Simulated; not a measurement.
# Sr2MgAl3: what the settings do to the optical spectrum

How far do the settings move the optical read-outs of Sr2MgAl3?

Main program and level: unnamed code; DFT, PBE, plane-wave PAW, default files, scalar-relativistic, independent-particle optical response without local fields.

Report form: the programs' logs are mostly left out.

### Step 1. The starting structure

The structure is hexagonal, space group P6_3/mmc (No. 194). The conventional cell has a = 6.370 Å, b = 6.370 Å, c = 10.140 Å, α = 90.00°, β = 90.00°, γ = 120.00°. Nearest to Sr lie 9 Al at 3.64 to 3.72 Å and 3 Mg at 3.73 Å and 4 Sr at 3.86 to 3.87 Å. Al has 2 Mg at 3.13 Å and 4 Al at 3.18 to 3.19 Å and 6 Sr at 3.64 to 3.72 Å nearest. Nearest to Mg lie 6 Al at 3.13 Å and 6 Sr at 3.73 Å. Farther neighbours are not listed.

### Step 2. Spectrum

The spectrum is a sum over vertical transitions between filled and empty bands at the fixed density, so many empty bands are needed.

File input.yaml:

```yaml
crystal:
  lattice:
    - [6.3699, 0.0, 0.0]
    - [-3.18495, 5.5164952196, 0.0]
    - [0.0, 0.0, 10.14]
  atoms:
    - { symbol: Sr, position: [0.6666666667, 0.3333333333, 0.94038] }
    - { symbol: Sr, position: [0.3333333333, 0.6666666667, 0.44038] }
    - { symbol: Sr, position: [0.6666666667, 0.3333333333, 0.55962] }
    - { symbol: Sr, position: [0.3333333333, 0.6666666667, 0.05962] }
    - { symbol: Al, position: [0.6672, 0.8336, 0.75] }
    - { symbol: Al, position: [0.8336, 0.1664, 0.25] }
    - { symbol: Al, position: [0.1664, 0.3328, 0.75] }
    - { symbol: Al, position: [0.3328, 0.1664, 0.25] }
    - { symbol: Al, position: [0.1664, 0.8336, 0.75] }
    - { symbol: Al, position: [0.8336, 0.6672, 0.25] }
    - { symbol: Mg, position: [0.0, 0.0, 0.5] }
    - { symbol: Mg, position: [0.0, 0.0, 0.0] }
kpoints:
  mp_grid: { grid: [4, 4, 3] }
scf:
  occupations: { method: fermi_dirac, width: 0.05 }
hamiltonian:
  xc: pbe
  pseudopotentials: { kind: paw }
output:
  optics:
    e_range: [0, 14]
    de: 0.05
    sigma: 0.1
    drude_damping: 0.05
    nscf_kmesh: { grid: [6, 6, 2] }
    bands: { spectra_wanted_up_to: 14 }
```

Run with:

```sh
dft run input.yaml --threads 4 --pin off --max-ram 8192MiB --backend cpu --events-out ev --progress --plain --runs-dir out
```

It took 2.3 min on 4 threads of AMD EPYC 9R14 (Zen 4), shared host; peak memory 2.6 GiB.

This step gave:

| Quantity | Value |
| --- | --- |
| main peak of the optical conductivity above 1 eV, first axis | 1.874 eV |
| centre of weight of the strongest loss peak in the window | 10.38 eV |
| Drude plasma energy, first axis | 4.589 eV |
| bands summed | 139 |
| spectra valid up to | 16.97 eV |
| program's estimate of the k-sum error in Im epsilon | 0.36 % |
| electrons in the f-sum | 56.57 |

The Im ε has structure finer than the step of the table below, so its rows give means over 0.5 eV, whole bins alone (the curve runs from 0.3 to 14 eV). Peaks (eV: height): E ∥ x or y 1.85: 18.8; E ∥ z 1.10: 61.1.

Table of Im ε by photon energy; means over each step:

| photon energy (eV) | E ∥ x or y | E ∥ z |
| --- | --- | --- |
| 1.0 | 33.2 | 49.4 |
| 1.5 | 16.0 | 26.6 |
| 2.0 | 15.1 | 15.6 |
| 2.5 | 11.2 | 10.4 |
| 3.0 | 8.60 | 7.53 |
| 3.5 | 5.95 | 6.99 |
| 4.0 | 3.63 | 5.46 |
| 4.5 | 2.41 | 3.30 |
| 5.0 | 2.10 | 2.77 |
| 5.5 | 1.56 | 2.07 |
| 6.0 | 1.23 | 1.50 |
| 6.5 | 0.970 | 1.26 |
| 7.0 | 0.661 | 0.811 |
| 7.5 | 0.455 | 0.663 |
| 8.0 | 0.355 | 0.459 |
| 8.5 | 0.294 | 0.322 |
| 9.0 | 0.253 | 0.213 |
| 9.5 | 0.206 | 0.137 |
| 10.0 | 0.154 | 0.121 |
| 10.5 | 0.109 | 0.0985 |
| 11.0 | 0.0809 | 0.0739 |
| 11.5 | 0.0733 | 0.0602 |
| 12.0 | 0.0648 | 0.0452 |
| 12.5 | 0.0483 | 0.0302 |
| 13.0 | 0.0378 | 0.0259 |
| 13.5 | 0.0297 | 0.0231 |

### Step 3. Functional LDA

The cell stays as it is, so only the potential changes with the functional.

This step: DFT, LDA, plane-wave PAW, default files, scalar-relativistic, independent-particle optical response without local fields.

input.yaml, as its differences from that of step 2:

```diff
@@ -23,3 +23,3 @@
 hamiltonian:
-  xc: pbe
+  xc: lda
   pseudopotentials: { kind: paw }
```

Run time: 2.3 min. Hardware: 4 threads; peak memory 2.7 GiB; 8.6 min of CPU time.

This step gave:

```
main peak of the optical conductivity above 1 eV, first axis : 1.782 eV
centre of weight of the strongest loss peak in the window    : 10.33 eV
Drude plasma energy, first axis                              : 4.544 eV
spectra valid up to                                          : 16.87 eV
program's estimate of the k-sum error in Im epsilon          : 0.37 %
electrons in the f-sum                                       : 56.48
```

The Im ε, E ∥ x or y has structure finer than the step of the table below, so its rows give means over 0.5 eV, whole bins alone (the curve runs from 0.3 to 14 eV). Peaks (eV: height): base run 1.85: 18.8; functional LDA 1.75: 20.5.

The runs together, line E ∥ x or y. The Im ε, E ∥ x or y by photon energy; means over each step:

| photon energy (eV) | base run | functional LDA |
| --- | --- | --- |
| 1.0 | 33.2 | 32.4 |
| 1.5 | 16.0 | 17.8 |
| 2.0 | 15.1 | 14.9 |
| 2.5 | 11.2 | 11.4 |
| 3.0 | 8.60 | 8.27 |
| 3.5 | 5.95 | 5.67 |
| 4.0 | 3.63 | 3.49 |
| 4.5 | 2.41 | 2.43 |
| 5.0 | 2.10 | 2.03 |
| 5.5 | 1.56 | 1.55 |
| 6.0 | 1.23 | 1.21 |
| 6.5 | 0.970 | 0.936 |
| 7.0 | 0.661 | 0.622 |
| 7.5 | 0.455 | 0.429 |
| 8.0 | 0.355 | 0.345 |
| 8.5 | 0.294 | 0.283 |
| 9.0 | 0.253 | 0.244 |
| 9.5 | 0.206 | 0.190 |
| 10.0 | 0.154 | 0.141 |
| 10.5 | 0.109 | 0.102 |
| 11.0 | 0.0809 | 0.0767 |
| 11.5 | 0.0733 | 0.0709 |
| 12.0 | 0.0648 | 0.0609 |
| 12.5 | 0.0483 | 0.0453 |
| 13.0 | 0.0378 | 0.0362 |
| 13.5 | 0.0297 | 0.0284 |

The conductivity's main peak above 1 eV goes from 1.87 to 1.78 eV, the Drude plasma energy along the first axis goes from 4.59 to 4.54 eV and the centre of weight of the strongest loss peak goes from 10.4 to 10.3 eV, at about the same cost.

### Step 4. Functional r2SCAN

The geometry of step 2 again, with the functional and the cutoff changed.

One rung up from the GGA: a meta-GGA.

This step: DFT, r2SCAN, plane-wave PAW, default files, scalar-relativistic, independent-particle optical response without local fields.

input.yaml, as its differences from that of step 3:

```diff
@@ -23,3 +23,3 @@
 hamiltonian:
-  xc: lda
+  xc: r2scan
   pseudopotentials: { kind: paw }
```

Total energies of two functionals don't compare. The cutoff isn't typed and follows the default for these files.

Wall time 3.1 min (4 threads); peak memory 3.2 GiB.

Read-outs, printed or worked out from the files:

```
main peak of the optical conductivity above 1 eV, first axis : 2.208 eV
centre of weight of the strongest loss peak in the window    : 10.87 eV
Drude plasma energy, first axis                              : 4.760 eV
spectra valid up to                                          : 18.16 eV
program's estimate of the k-sum error in Im epsilon          : 0.36 %
electrons in the f-sum                                       : 59.84
```

The Im ε, E ∥ x or y has structure finer than the step of the table below, so its rows give means over 0.5 eV, whole bins alone (the curve runs from 0.3 to 14 eV). Peaks (eV: height): base run 1.85: 18.8; functional r2SCAN 2.20: 14.8.

The runs together, line E ∥ x or y. Table of Im ε, E ∥ x or y by photon energy; means over each step:

| photon energy (eV) | base run | functional r2SCAN |
| --- | --- | --- |
| 1.0 | 33.2 | 36.7 |
| 1.5 | 16.0 | 14.7 |
| 2.0 | 15.1 | 13.3 |
| 2.5 | 11.2 | 10.9 |
| 3.0 | 8.60 | 9.03 |
| 3.5 | 5.95 | 7.44 |
| 4.0 | 3.63 | 4.93 |
| 4.5 | 2.41 | 2.99 |
| 5.0 | 2.10 | 2.18 |
| 5.5 | 1.56 | 1.92 |
| 6.0 | 1.23 | 1.45 |
| 6.5 | 0.970 | 1.17 |
| 7.0 | 0.661 | 0.948 |
| 7.5 | 0.455 | 0.659 |
| 8.0 | 0.355 | 0.461 |
| 8.5 | 0.294 | 0.356 |
| 9.0 | 0.253 | 0.301 |
| 9.5 | 0.206 | 0.259 |
| 10.0 | 0.154 | 0.234 |
| 10.5 | 0.109 | 0.181 |
| 11.0 | 0.0809 | 0.123 |
| 11.5 | 0.0733 | 0.0927 |
| 12.0 | 0.0648 | 0.0763 |
| 12.5 | 0.0483 | 0.0718 |
| 13.0 | 0.0378 | 0.0595 |
| 13.5 | 0.0297 | 0.0441 |

The conductivity's main peak above 1 eV goes from 1.87 to 2.21 eV, the Drude plasma energy along the first axis goes from 4.59 to 4.76 eV and the centre of weight of the strongest loss peak goes from 10.4 to 10.9 eV, at 1.4 times the base run's time.

### Step 5. The ladder

Times are for 4 threads of AMD EPYC 9R14 (Zen 4), shared host. Results by setting:

| no. | run | main peak of the optical conductivity above 1 eV, first axis (eV) | Drude plasma energy, first axis (eV) | centre of weight of the strongest loss peak in the window (eV) | time | memory (GiB) |
| --- | --- | --- | --- | --- | --- | --- |
| 1 | spectrum | 1.874 | 4.589 | 10.38 | 2.3 min | 2.6 |
| 2 | functional LDA | 1.782 | 4.544 | 10.33 | 2.3 min | 2.7 |
| 3 | functional r2SCAN | 2.208 | 4.760 | 10.87 | 3.1 min | 3.2 |

### Step 6. Outcome

```yaml
main_peak_of_the_optical_conductivity_above_1_ev_first_axis: 1.87 eV
drude_plasma_energy_first_axis: 4.59 eV
centre_of_weight_of_the_strongest_loss_peak_in_the_window_first_axis: 10.4 eV
```

What this shows: The Drude plasma energy along the first axis moves most in “functional r2SCAN” (+4 %). It changes by under 1 % in “functional LDA”. Along x the bare Drude plasma energy is 4.6 eV; Re ε first rises through zero at 10.34 eV, higher, since interband strength adds to the carriers'. In the base run ε includes the program's bounded estimate of what the bands above those summed add. The carriers' damping of 0.05 eV is typed, not computed; at 0.8 eV the carriers give 4 % of Im ε along the first axis; the rest comes from the sum over bands, which at low energy also holds close bands and the noise of the mesh. The Fermi-Dirac width of 0.05 eV acts as an electron temperature of 580 K in the carriers' term.

[Logs are printed without paths, hosts, clocks, repeated set-up lines and the standing remarks that a program may print on its own settings, such as how far it seeks lower states.]

[Hosts, paths, dates, database ids (printed as entryN), source tags and the programs' standing remarks are cut or masked in the printed files.]
